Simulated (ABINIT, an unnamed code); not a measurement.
**GaP (F-43m): elastic constants by linear response**

Wanted: the second derivatives of the energy of GaP (F-43m) by strain, field and displacement.

Calculated with ABINIT 10.8.3; DFT LDA, scalar-relativistic, plane waves, PseudoDojo norm-conserving pseudopotentials.

The experiments to compare with:

For GaP, zinc blende (literature value (Refs. 34, 36)), “Temperature dependence of the optical phonon reflection band in GaP” (2021, arxiv:2105.06662) quotes earlier work: static dielectric constant (static dielectric constant (paper prints symbol eps_inf but compares …) 11.147 [Literature value printed with the symbol eps_inf, but compared with the static constant …]; Raman mode (TO at Gamma) 367.3 cm⁻¹ at 300 K; infrared mode (TO at Gamma) 366.3 ± 0.3 cm⁻¹ at 300 K.

Report form: the programs' logs are mostly left out.

**1. The starting structure**

It takes space group F-43m (No. 216, cubic). Conventional cell: a = 5.451 Å, b = 5.451 Å, c = 5.451 Å, α = 90.00°, β = 90.00°, γ = 90.00°. Ga has 4 P at 2.36 Å nearest. Nearest to P lie 4 Ga at 2.36 Å. Farther neighbours are not listed.

**2. A probe with smearing**

A first run with smearing and empty bands tells whether the crystal has a gap, which decides between fixed occupations and smearing later on.

File probe.abi:

```
# ground state
tolvrs 1.0d-08
prtden 1
prtwf 1

# basis, mesh and filling
ecut 44.0
ecutsm 3.0
ngkpt 6 6 6
nshiftk 1
shiftk 0.0 0.0 0.0
istwfk *1
occopt 7
tsmear 0.005
nband 15
nstep 100
diemac 9.0
prtebands 0
prtgsr 0
useylm 1

# cell and atoms
acell 3*1.0 Angstrom
rprim 
    0.0 2.72525 2.72525
    2.72525 0.0 2.72525
    2.72525 2.72525 0.0
ntypat 2
znucl 31 15
natom 2
typat 1 2
xred 
    0.0 0.0 0.0
    0.25 0.25 0.25
pp_dirpath "./pseudo"
pseudos "Ga.upf, P.upf"
```

Launch:

```sh
OMP_NUM_THREADS=1 mpirun -n 4 abinit probe.abi > probe.log
```

Read from the output:

```yaml
volume_per_atom: 20.24 Å³
pressure: -2.885 GPa
gap_on_the_k_mesh: 1.498 eV
```

A gap of 1.5 eV opens on this mesh, so the crystal is taken as an insulator.

**3. Relaxing the cell and atoms**

The harmonic expansion needs vanishing forces, and a free crystal bears no stress, so cell and atoms are brought to rest. Stress is more sensitive to the basis than forces are: the last 3 Ha under the cutoff are smoothed with ecutsm.

File relax.abi:

```
# relaxation
ionmov 2
optcell 2
dilatmx 1.08
ntime 40
tolmxf 1.0d-05
tolvrs 1.0d-14
prtwf 0
prtden 0
chksymtnons 0

# basis, mesh and filling
ecut 44.0
ecutsm 3.0
ngkpt 8 8 8
nshiftk 1
shiftk 0.0 0.0 0.0
istwfk *1
occopt 1
nband 9
nstep 100
diemac 9.0
prtebands 0
prtgsr 0
useylm 1

# cell and atoms
acell 3*1.0 Angstrom
rprim 
    0.0 2.72525 2.72525
    2.72525 0.0 2.72525
    2.72525 2.72525 0.0
ntypat 2
znucl 31 15
natom 2
typat 1 2
xred 
    0.0 0.0 0.0
    0.25 0.25 0.25
pp_dirpath "./pseudo"
pseudos "Ga.upf, P.upf"
```

Launch:

```sh
OMP_NUM_THREADS=1 mpirun -n 4 abinit relax.abi > relax.log
```

Relaxation path:

| step | energy less that of the first step (eV) | largest force (eV/Å) | volume (Å³) |
| --- | --- | --- | --- |
| 1 | 0.0000 | 0.0000 | 40.48 |
| 2 | -0.0057 | 0.0000 | 40.12 |
| 3 | -0.0129 | 0.0000 | 39.04 |
| 4 | -0.0129 | 0.0000 | 39.10 |
| 5 | -0.0129 | 0.0000 | 39.10 |

| conventional cell, symmetrised | before | after | change |
| --- | --- | --- | --- |
| a (Å) | 5.451 | 5.388 | -1.2 % |
| b (Å) | 5.451 | 5.388 | -1.2 % |
| c (Å) | 5.451 | 5.388 | -1.2 % |
| volume (Å³/atom) | 20.24 | 19.55 | -3.4 % |

Final coordinates:

```cif
data_structure
_symmetry_space_group_name_H-M 'P 1'
_symmetry_Int_Tables_number 1
_cell_length_a 3.8096
_cell_length_b 3.8096
_cell_length_c 3.8096
_cell_angle_alpha 60.000
_cell_angle_beta 60.000
_cell_angle_gamma 60.000
_cell_volume 39.10
loop_
_atom_site_label
_atom_site_type_symbol
_atom_site_fract_x
_atom_site_fract_y
_atom_site_fract_z
_atom_site_occupancy
Ga1 Ga 0.00000 0.00000 0.00000 1
P2 P 0.25000 0.25000 0.25000 1
```

Read from the output:

* volume per atom: 19.55 Å³
* pressure: -8.33e-6 GPa

The volume changes by -3.4 % in this run and stands -3.4 % from the first cell.

**4. Ground state**

First-order wavefunctions inherit every error of the ground state, hence the very tight tolvrs. The mesh is shifted off Γ, since shifted meshes converge sums over the zone faster. ecutsm smooths the kinetic energy at the cutoff, which the strain response needs since the basis changes with the cell.

File gs.abi:

```
# ground state
tolvrs 1.0d-16
prtden 1
prtwf 1

# basis, mesh and filling
ecut 44.0
ecutsm 3.0
ngkpt 6 6 6
nshiftk 4
shiftk 
    0.5 0.5 0.5
    0.5 0.0 0.0
    0.0 0.5 0.0
    0.0 0.0 0.5
istwfk *1
occopt 1
nband 9
nstep 100
diemac 9.0
prtebands 0
prtgsr 0
useylm 1

# cell and atoms
acell 3*1.0 Angstrom
rprim 
    0.0 2.693798981 2.693798981
    2.693798981 0.0 2.693798981
    2.693798981 2.693798981 0.0
ntypat 2
znucl 31 15
natom 2
typat 1 2
xred 
    0.0 0.0 0.0
    0.25 0.25 0.25
pp_dirpath "./pseudo"
pseudos "Ga.upf, P.upf"
```

Launch:

```sh
OMP_NUM_THREADS=1 mpirun -n 4 abinit gs.abi > gs.log
```

Numbers from this step:

```yaml
pressure: 0.004351 GPa
```

The cell stands at 0.0044 GPa, close enough for phonons.

**5. The gap at rest**

Empty bands on the ground state's density check that the gap assumed so far is there in this cell.

File gap.abi:

```
# empty bands on the ground state's density
iscf -2
getden_filepath "gso_DEN"
tolwfr 1.0d-12
nbdbuf 2
prtwf 0

# basis, mesh and filling
ecut 44.0
ecutsm 3.0
ngkpt 8 8 8
nshiftk 1
shiftk 0.0 0.0 0.0
istwfk *1
occopt 1
nband 13
nstep 100
diemac 9.0
prtebands 0
prtgsr 0
useylm 1

# cell and atoms
acell 3*1.0 Angstrom
rprim 
    0.0 2.693798981 2.693798981
    2.693798981 0.0 2.693798981
    2.693798981 2.693798981 0.0
ntypat 2
znucl 31 15
natom 2
typat 1 2
xred 
    0.0 0.0 0.0
    0.25 0.25 0.25
pp_dirpath "./pseudo"
pseudos "Ga.upf, P.upf"
```

Launch:

```sh
OMP_NUM_THREADS=1 mpirun -n 4 abinit gap.abi > gap.log
```

This step gave:

* gap on the k-mesh: 1.439 eV

In this cell the gap on the mesh is 1.4 eV, indirect (smallest direct 1.9 eV), so fixed occupations hold.

**6. Zone-centre response**

The derivative of the wavefunctions by k comes first, since the response to a field is built on it; then the field and the displacements that symmetry doesn't supply are solved at q = 0. Strain perturbations add the elastic and piezoelectric tensors.

It reads the wavefunctions written in step 4.

File dfpt_gamma.abi:

```
ndtset 2

# common to the responses
getwfk_filepath "gso_WFK"
kptopt 2
nqpt 1
qpt 0.0 0.0 0.0
asr 0
chneut 0

# d/dk
rfelfd1 2
rfdir1 1 1 1
iscf1 -3
tolwfr1 1.0d-20

# displacements, field, strain
rfphon2 1
rfatpol2 1 2
rfdir2 1 1 1
rfelfd2 3
getddk2 1
rfstrs2 3
tolvrs2 1.0d-10
prtwf2 0

# basis, mesh and filling
ecut 44.0
ecutsm 3.0
ngkpt 6 6 6
nshiftk 4
shiftk 
    0.5 0.5 0.5
    0.5 0.0 0.0
    0.0 0.5 0.0
    0.0 0.0 0.5
istwfk *1
occopt 1
nband 9
nstep 100
diemac 9.0
prtebands 0
prtgsr 0
useylm 1

# cell and atoms
acell 3*1.0 Angstrom
rprim 
    0.0 2.693798981 2.693798981
    2.693798981 0.0 2.693798981
    2.693798981 2.693798981 0.0
ntypat 2
znucl 31 15
natom 2
typat 1 2
xred 
    0.0 0.0 0.0
    0.25 0.25 0.25
pp_dirpath "./pseudo"
pseudos "Ga.upf, P.upf"
```

Launch:

```sh
OMP_NUM_THREADS=1 mpirun -n 4 abinit dfpt_gamma.abi > dfpt_gamma.log
```

Numbers from this step:

* miss of the charge sum rule: 0.008625 e
* largest acoustic frequency at the zone centre before the sum rule: 0.84 cm⁻¹
* highest optical zone-centre mode (no LO-TO term): 365.1 cm⁻¹
* lowest optical zone-centre mode: 365.1 cm⁻¹
* mean high-frequency dielectric constant: 10.76
* largest Born charge in size (third of the trace): 2.055 e

Born charge (rows field, columns displacement), before the sum rule (e), principal values of the symmetric part by kind of site:

| atom | atoms with these values | low | middle | high | mean |
| --- | --- | --- | --- | --- | --- |
| Ga1 | 1 | 2.05 | 2.05 | 2.05 | 2.05 |
| P2 | 1 | -2.06 | -2.06 | -2.06 | -2.06 |

In full for Ga1:

```
2.05 0.00 0.00
0.00 2.05 0.00
0.00 0.00 2.05
```

High-frequency dielectric tensor:

```
10.76  0.00  0.00
 0.00 10.76  0.00
 0.00  0.00 10.76
```

The acoustic modes at Γ come out as far as 0.8 cm⁻¹ from zero, where they should vanish, a small numerical error; the Born charges miss their sum rule by 0.0086 e, which is good.

**7. Modes with the sum rule**

anaddb reads the merged derivatives, imposes the acoustic sum rule and charge neutrality, and adds the LO-TO term along chosen directions. Relaxed-ion constants follow from the clamped ones, the internal strain and the force constants.

File anaddb.abi:

```
ddb_filepath "gamma_DDB"
output_file "anaddb.abo"
outdata_prefix "anaddb"
asr 1
chneut 1
enunit 2
eivec 1
nph1l 1
qph1l 0.0 0.0 0.0 1.0
dieflag 3
nph2l 3
qph2l 
    1.0 0.0 0.0 0.0
    0.0 0.0 1.0 0.0
    1.0 1.0 1.0 0.0
elaflag 3
instrflag 1
piezoflag 3
```

File mrgddb.in:

```
gamma_DDB
merged
2
dfpt_gammao_DS2_DDB
gso_DDB
```

Launch:

```sh
mrgddb < mrgddb.in > mrgddb.log
OMP_NUM_THREADS=1 anaddb anaddb.abi > anaddb.log
```

This step gave:

```yaml
mean_static_dielectric_constant: 12.61
highest_mode_moved_by_the_lo_to_term: 395.3 cm⁻¹
```

No LO-TO term; unit eigenvectors of the mass-weighted matrix, from anaddb's displacements. The modes at Γ (shares of kinetic energy by element, %):

| mode | frequency (cm⁻¹) | symmetry | Ga % | P % |
| --- | --- | --- | --- | --- |
| 1 | 0.0 | acoustic | 69 | 31 |
| 2 | 0.0 | acoustic | 69 | 31 |
| 3 | 0.0 | acoustic | 69 | 31 |
| 4 | 365.1 | T2 | 31 | 69 |
| 5 | 365.1 | T2 | 31 | 69 |
| 6 | 365.1 | T2 | 31 | 69 |

Displacements in mode 5 (365.1 cm⁻¹), the largest set to 1:
```
Ga1  0.00  0.44  0.00
P2   0.00 -1.00  0.00
```

Trace of the oscillator strength, degenerate modes summed. Infrared lines, with heights relative to the strongest:

| position (cm⁻¹) | lines merged | IR intensity, relative |
| --- | --- | --- |
| 365 | 3 | 100 |

Static dielectric tensor (ions relaxed, fixed cell):

```
12.61  0.00  0.00
 0.00 12.61  0.00
 0.00  0.00 12.61
```

C, clamped ions (GPa):

```
142.4  63.7  63.7   0.0   0.0   0.0
 63.7 142.4  63.7   0.0   0.0   0.0
 63.7  63.7 142.4   0.0   0.0   0.0
  0.0   0.0   0.0  96.3   0.0   0.0
  0.0   0.0   0.0   0.0  96.3   0.0
  0.0   0.0   0.0   0.0   0.0  96.3
```

C, relaxed ions (GPa):

```
142.4  63.7  63.7   0.0   0.0   0.0
 63.7 142.4  63.7   0.0   0.0   0.0
 63.7  63.7 142.4   0.0   0.0   0.0
  0.0   0.0   0.0  70.8   0.0   0.0
  0.0   0.0   0.0   0.0  70.8   0.0
  0.0   0.0   0.0   0.0   0.0  70.8
```

Piezoelectric e, clamped ions (C/m²). Tensor:

| field along | xx | yy | zz | yz | xz | xy |
| --- | --- | --- | --- | --- | --- | --- |
| x | 0 | 0 | 0 | -0.7731 | 0 | 0 |
| y | 0 | 0 | 0 | 0 | -0.7731 | 0 |
| z | 0 | 0 | 0 | 0 | 0 | -0.7731 |

Piezoelectric e, relaxed ions (C/m²). Tensor:

| field along | xx | yy | zz | yz | xz | xy |
| --- | --- | --- | --- | --- | --- | --- |
| x | 0 | 0 | 0 | -0.1268 | 0 | 0 |
| y | 0 | 0 | 0 | 0 | -0.1268 | 0 |
| z | 0 | 0 | 0 | 0 | 0 | -0.1268 |

The rule moves no optical mode by more than 0.1 cm⁻¹.

**8. Finite strains in the unnamed code**

Finite strains of the cell give the same constants by another road.

This step: DFT LDA, scalar-relativistic, plane waves, PseudoDojo norm-conserving pseudopotentials (unnamed code).

File input.yaml:

```yaml
crystal:
  lattice:
    - [0.0, 2.6937989807, 2.6937989807]
    - [2.6937989807, 0.0, 2.6937989807]
    - [2.6937989807, 2.6937989807, 0.0]
  atoms:
    - { symbol: Ga, position: [0.0, 0.0, 0.0] }
    - { symbol: P, position: [0.25, 0.25, 0.25] }
kpoints:
  mp_grid: { grid: [8, 8, 8] }
hamiltonian:
  xc: lda
  pseudopotentials: { kind: nc, accuracy: standard }
scf:
  occupations: { method: fixed }
output:
  forces: true
  stress: true
  eigenvalues: true
basis:
  ecutwfc: 1197.301
elastic:
  mode: relaxed_ion
```

Launch:

```sh
dft run input.yaml --threads 4 --pin off --max-ram 16384MiB --backend cpu --events-out ev --progress --plain --runs-dir out
```

Elapsed: 57 s, on 4 threads; peak memory 0.48 GiB.

Numbers from this step:

- pressure: 8.06e-5 GPa
- gap on the k-mesh: 1.438 eV

The Voigt bulk modulus by finite strains is 90.06 GPa.

**9. Side by side**

The two runs side by side. Further quantities:

| quantity | ABINIT | unnamed code |
| --- | --- | --- |
| C11 (GPa) | 142.4 | 142.6 |
| C12 (GPa) | 63.71 | 63.78 |
| C13 (GPa) | 63.71 | 63.78 |
| C22 (GPa) | 142.4 | 142.6 |
| C23 (GPa) | 63.71 | 63.78 |
| C33 (GPa) | 142.4 | 142.6 |
| C44 (GPa) | 70.83 | 70.85 |
| C55 (GPa) | 70.83 | 70.85 |
| C66 (GPa) | 70.83 | 70.85 |

**10. What came out**

```yaml
space_group_after_relaxation: F-43m
volume_per_atom: 19.5 Å³
highest_optical_zone_centre_mode_no_lo_to_term: 365.1 cm⁻¹
highest_mode_moved_by_the_lo_to_term: 395.3 cm⁻¹
mean_high_frequency_dielectric_constant: 10.8
largest_born_charge_in_size_third_of_the_trace: 2.06 e
mean_static_dielectric_constant: 12.6
c11_c33_c44_c12_relaxed_ions: 142.4, 142.4, 70.83, 63.71 GPa
imaginary_optical_modes_at_the_zone_centre_no_q_mesh_in_this_session: none
```

What this shows: GaP (F-43m) has a bulk modulus of 89.95 GPa (Voigt mean, relaxed ions). Its largest piezoelectric constant is 0.13 C/m² in size. At the LDA level the optical modes of GaP (F-43m) at the zone centre (no LO-TO term) lie at 365 cm⁻¹. Along the directions run, the highest mode that the macroscopic field moves lies at 395 cm⁻¹. Lattice motion raises the mean dielectric constant from 10.76 to 12.61. Letting the ions relax under strain lowers the stiffness by up to 25 GPa. Strain response and finite strains agree within 0.1 % of the largest constant. The Born charge of Ga is 2.046 e against a formal charge of +3: moving the atom carries less polarisation than a rigid ion would, as is usual in tetrahedral, largely covalent crystals. The Lyddane-Sachs-Teller relation holds: (ωLO/ωTO)² is 1.17 and ε₀/ε∞ is 1.17. These are harmonic frequencies at zero temperature: anharmonic shifts and linewidths and thermal expansion are left out.

Comparison with the measured values:

| quantity | measured | LDA PseudoDojo norm-conserving, ABINIT |
| --- | --- | --- |
| static dielectric constant (mean of the tensor) | 11.147 | 12.61 (+13.2 %) |
| Raman mode, TO at Gamma (cm⁻¹) | 367.3 | 365 (-0.6 %) |
| infrared mode, TO at Gamma (cm⁻¹) | 366.3 | 365 (-0.3 %) |

Measured values from arxiv:2105.06662 (2021).

**Verdict.** The static dielectric constant is off by +13.2 %: fair agreement. The Raman mode is off by -0.6 %: good agreement. The infrared mode is off by -0.3 %: good agreement. The grades are ours: good and fair within 10 and 25 % for the static dielectric constant, 3 and 7 % for the Raman mode and 3 and 7 % for the infrared mode. For static dielectric constant, Raman mode and infrared mode the calculation has a static lattice, without zero-point motion or thermal expansion (measured at up to 300 K).

[Host names and launcher messages were left out of these logs when they were recorded.]

[Logs are printed without paths, hosts, clocks, repeated set-up lines and the standing remarks that a program may print on its own settings, such as how far it seeks lower states.]

[Hosts, paths, dates, database ids (printed as entryN), source tags and the programs' standing remarks are cut or masked in the printed files.]
